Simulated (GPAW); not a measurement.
# A GW chain in GPAW: SrGaSiH (P3m1), part 2 of 2

Aim: the G0W0 gap of SrGaSiH (P3m1) on LDA, step by step.

GPAW 26.7.0; LDA and many-body steps on it, plane waves. Known limits of the many-body steps: not at the basis limit; no spin-orbit coupling; coarse k mesh.

So far. Step 3 (Bands along the symmetry lines): The gap is 0.349 eV, as in the run before at this level. Step 4 (Empty states on the mesh, 3×3×2 mesh, 265 bands): On this mesh the gap is 0.691 eV. The earlier step found 0.349 eV, so this mesh misses an edge.

### Step 5. Screening and self-energy, 3×3×2 mesh, 118 bands, screening to 78 eV

G0W0 replaces the xc potential by the self-energy, built once from these orbitals. Only a window of levels is corrected, while the sums run over the empty bands that the input names.

This step: G0W0 on LDA, plane waves, PAW.

run.py

```python
import json
import numpy as np
from gpaw.mpi import world
from gpaw.response.g0w0 import G0W0

gw = G0W0('full.gpw',
    filename='gw',
    kpts=[0, 1, 4],
    bands=(7, 11),
    ecut=78,
    nbands=118,
    integrate_gamma='WS',
    ppa=True)
gw.calculate()
res = {mode: {k: v for k, v in r.items() if k != 'sigma_eskwn'}
       for mode, r in gw.all_results.items()}

if world.rank == 0:
    with open('result.json', 'w') as f:
        json.dump(res, f, default=lambda x: x.tolist())
```

Run with:

```
$ mpirun -n 4 gpaw python run.py
```

Numbers of over 12 decimals in the logs are rounded to 6 here.

The log of the run:

```text
Using integrator: PointIntegrator
FrequencyGridDescriptor(from 0.000+0.000j to 0.000+27.211j eV, 2 points)
Nonperiodic BCs:  [False False False]
Using integrator: PointIntegrator
FrequencyGridDescriptor(from 0.000+0.000j to 0.000+27.211j eV, 2 points)
Nonperiodic BCs:  [False False False]
  ___  _ _ _
 |   || | | |
 | | || | | |
 |__ ||_____|
 |___|

BZ k-points: Symmetries present (total): 6

  [... matrices ...]
18 k-points: 3 x 3 x 2 Monkhorst-Pack grid + [0.000000,0.000000,1/4]
6 k-points in the irreducible part of the Brillouin zone
       k-points in crystal coordinates                weights
   0:     0.00000000    0.00000000    0.00000000          1/18
   1:     0.00000000    0.00000000    0.50000000          1/18
   2:     0.33333333    0.00000000    0.00000000          6/18
   3:     0.33333333    0.00000000    0.50000000          6/18
   4:     0.33333333    0.33333333    0.00000000          2/18
   5:     0.33333333    0.33333333    0.50000000          2/18

Distributing spins, k-points and bands (1 x 3 x 4) over 4 processes
Number of blocks: 1

Quasi particle states:
k-points (IBZ indices): [0, 1, 4]
Band range: (7, 11)
  [... matrices ...]
Computational parameters:
Plane wave cut-off: 78 eV
Number of bands: 118
Coulomb cutoff: None
Broadening: 0.1 eV

fxc modes: GW
Kernel: RPA
Using Godby-Needs plasmon-pole approximation:
  Fitting energy: i*E0, E0 = 1.000 Hartree
Summing all q:

Calculating screened Coulomb potential
No Coulomb truncation
FrequencyGridDescriptor(from 0.000+0.000j to 0.000+27.211j eV, 2 points)
Removing empty qpoint cache files...

Calculating chi0 body with:
    Ground state adapter containing:
    Number of spins: 1
    Number of kpoints: 18
    Number of irreducible kpoints: 6
    Number of completely occupied states: 9
    Number of partially occupied states: 9
    Occupied states memory: 2.373046875 M / cpu

    Linear response parametrization:
    q_c: [0.0, 0.0, 0.0]
    Number of frequency points: 2
    Planewave cutoff: 78.0
    Number of bands: 118
    Number of planewaves: 109
    Broadening (eta): 1e-06
    comm.size: 4
    kncomm.size: 4
    blockcomm.size: 1

    Memory estimate of potentially large arrays:
        chi0_wGG: 0.362579 M / cpu
Integrating chi0 body.

Symmetries of q_c:
    Direct symmetries (Uq -> q): 6
    Indirect symmetries (TUq -> q): 6
In total 12 allowed symmetries.

  [... matrices ...]
6 groups of equivalent kpoints. 66.666667% reduction.

Integral kind: response function
Integrating chi0 head and wings.

Symmetries of q_c:
    Direct symmetries (Uq -> q): 6
    Indirect symmetries (TUq -> q): 6
In total 12 allowed symmetries.

  [... matrices ...]
6 groups of equivalent kpoints. 66.666667% reduction.

Integral kind: response function wings

Calculating chi0 body with:
    Ground state adapter containing:
    Number of spins: 1
    Number of kpoints: 18
    Number of irreducible kpoints: 6
    Number of completely occupied states: 9
    Number of partially occupied states: 9
    Occupied states memory: 2.373046875 M / cpu

[... the further q-points ...]

Results:
f:      Occupation numbers
eps:     KS-eigenvalues [eV]
vxc:     KS vxc [eV]
exx:     Exact exchange [eV]
sigma:   Self-energies [eV]
dsigma:  Self-energy derivatives
Z:       Renormalization factors
qp:      QP-energies [eV]

k-point 0 (0): (0.000, 0.000, 0.000)                GW
band       f     eps     vxc     exx   sigma  dsigma       Z      qp
                                                                   GW
   7   1.000   4.769 -12.538 -13.732   1.056  -0.287   0.777   4.662
   8   1.000   4.769 -12.538 -13.732   1.056  -0.287   0.777   4.662
   9   0.000   6.269 -12.735  -8.346  -3.695  -0.285   0.778   6.810
  10   0.000   8.571 -11.745  -7.003  -4.266  -0.290   0.775   8.940

k-point 1 (1): (0.000, 0.000, 0.500)                GW
band       f     eps     vxc     exx   sigma  dsigma       Z      qp
                                                                   GW
   7   1.000   5.212 -13.005 -14.238   1.045  -0.287   0.777   5.066
   8   1.000   5.463 -11.711 -12.728   0.728  -0.294   0.773   5.239
   9   0.000   6.419 -14.348  -9.557  -3.838  -0.286   0.778   7.160
  10   0.000   7.160 -11.686  -7.079  -3.902  -0.269   0.788   7.715

k-point 2 (4): (0.333, 0.333, 0.000)                GW
band       f     eps     vxc     exx   sigma  dsigma       Z      qp
                                                                   GW
   7   1.000   2.476 -12.360 -14.924   2.186  -0.306   0.765   2.186
   8   1.000   4.579 -11.366 -12.358   0.834  -0.299   0.770   4.457
   9   0.000   6.154 -11.035  -7.156  -3.428  -0.264   0.791   6.510
  10   0.000   7.926 -10.500  -5.759  -4.234  -0.267   0.789   8.326
```

Elapsed: 23 s, on 4 MPI ranks of AMD EPYC 7R43, shared host; peak memory 1.4 GiB.

Numbers from this step:

```
G0W0 gap on the points computed              : 1.271 eV
least direct G0W0 gap on the computed points : 1.921 eV
Z at the valence top                         : 0.7731
Z at the conduction bottom                   : 0.7909
starting gap on the mesh                     : 0.6911 eV
k of the valence top                         : 0, 0, 0.5
k of the conduction bottom                   : 0.3333, 0.3333, 0
```

The gap on the mesh goes from 0.69 eV to 1.27 eV, a correction of +0.58 eV. The start differs from the 0.35 eV found before because the two sample other k points.

Limits: finite bands, cutoff and mesh; no spin-orbit coupling; coarse k mesh. v1 is the top filled band, c1 the lowest empty one. The levels before and after the correction (eV, zero at the valence-band top of each column):

|  | conduction bottom | valence top |
| --- | --- | --- |
| Kohn-Sham | 0.69 | 0.00 |
| G0W0 | 1.27 | 0.00 |

|  | level | energy (eV) |
| --- | --- | --- |
| Kohn-Sham | (0 0 0.5) v2 | -0.250 |
| Kohn-Sham | (0 0 0.5) v1 | 0.000 |
| Kohn-Sham | (0 0 0.5) c1 | 0.956 |
| Kohn-Sham | (0 0 0.5) c2 | 1.697 |
| Kohn-Sham | (0.333 0.333 0) v2 | -2.987 |
| Kohn-Sham | (0.333 0.333 0) v1 | -0.884 |
| Kohn-Sham | (0.333 0.333 0) c1 | 0.691 |
| Kohn-Sham | (0.333 0.333 0) c2 | 2.463 |
| G0W0 | (0 0 0.5) v2 | -0.173 |
| G0W0 | (0 0 0.5) v1 | 0.000 |
| G0W0 | (0 0 0.5) c1 | 1.921 |
| G0W0 | (0 0 0.5) c2 | 2.476 |
| G0W0 | (0.333 0.333 0) v2 | -3.052 |
| G0W0 | (0.333 0.333 0) v1 | -0.781 |
| G0W0 | (0.333 0.333 0) c1 | 1.271 |
| G0W0 | (0.333 0.333 0) c2 | 3.087 |

### Step 6. Where the time went

Times are wall times on 4 MPI ranks of AMD EPYC 7R43, shared host, good to a factor of about two.

| step | time | share | memory (GiB) |
| --- | --- | --- | --- |
| ground state | 12 s | 15 % | 0.74 |
| bands along the symmetry lines | 18 s | 21 % | 0.85 |
| empty states on the mesh | 31 s | 37 % | 2.3 |
| screening and self-energy | 23 s | 28 % | 1.4 |

### Step 7. Summary of results

```
LDA gap                              : 0.35 eV, indirect
G0W0 gap on the mesh                 : 1.27 eV
G0W0 gap over the zone (rigid shift) : 0.93 eV
GW settings                          : 3×3×2 mesh, 118 bands, screening to 78 eV, Godby-Needs plasmon pole
known limits                         : not at the basis limit; no spin-orbit coupling; coarse k mesh
```

What this shows: G0W0 moves the gap on the mesh from 0.69 eV to 1.27 eV (+0.58 eV), with Z of 0.77 and 0.79 at the edges. The mesh misses the band edges by 0.34 eV in all; a rigid shift gives 0.93 eV for the zone. Only 3 of the mesh's irreducible points were corrected, so a valley elsewhere could overtake. Bands and cutoff are finite, so the gap is not at the basis limit. The miss can reach some tenths of an eV and take either sign; the mesh is an error of its own. These stock PAW sets were not made for GW; the filled d or f shell of Ga lies in the frozen core, which bears on start and correction. In the G0W0 run levels were corrected at 3 k points alone, so a gap called «on the mesh» is the least over those, and an edge elsewhere would be missed. A denser mesh or path gives a starting gap of 0.35 eV: the GW mesh misses a band edge, so its gaps are not the fundamental one. The 3×3×2 mesh is coarse for this cell, which bears on the long-range parts of exchange and screening. The many-body steps are scalar-relativistic: spin-orbit coupling is not in them.

[Paths, hosts, dates, memory and timing lines, banners, echoed tables and standing remarks are left out of the program output.]

[Logs are printed without paths, hosts, clocks, repeated set-up lines and the standing remarks that a program may print on its own settings, such as how far it seeks lower states.]

[Runs of the session that timed out or met a known fault of the program may be left out.]

[Hosts, paths, dates, database ids (printed as entryN), source tags and the programs' standing remarks are cut or masked in the printed files.]
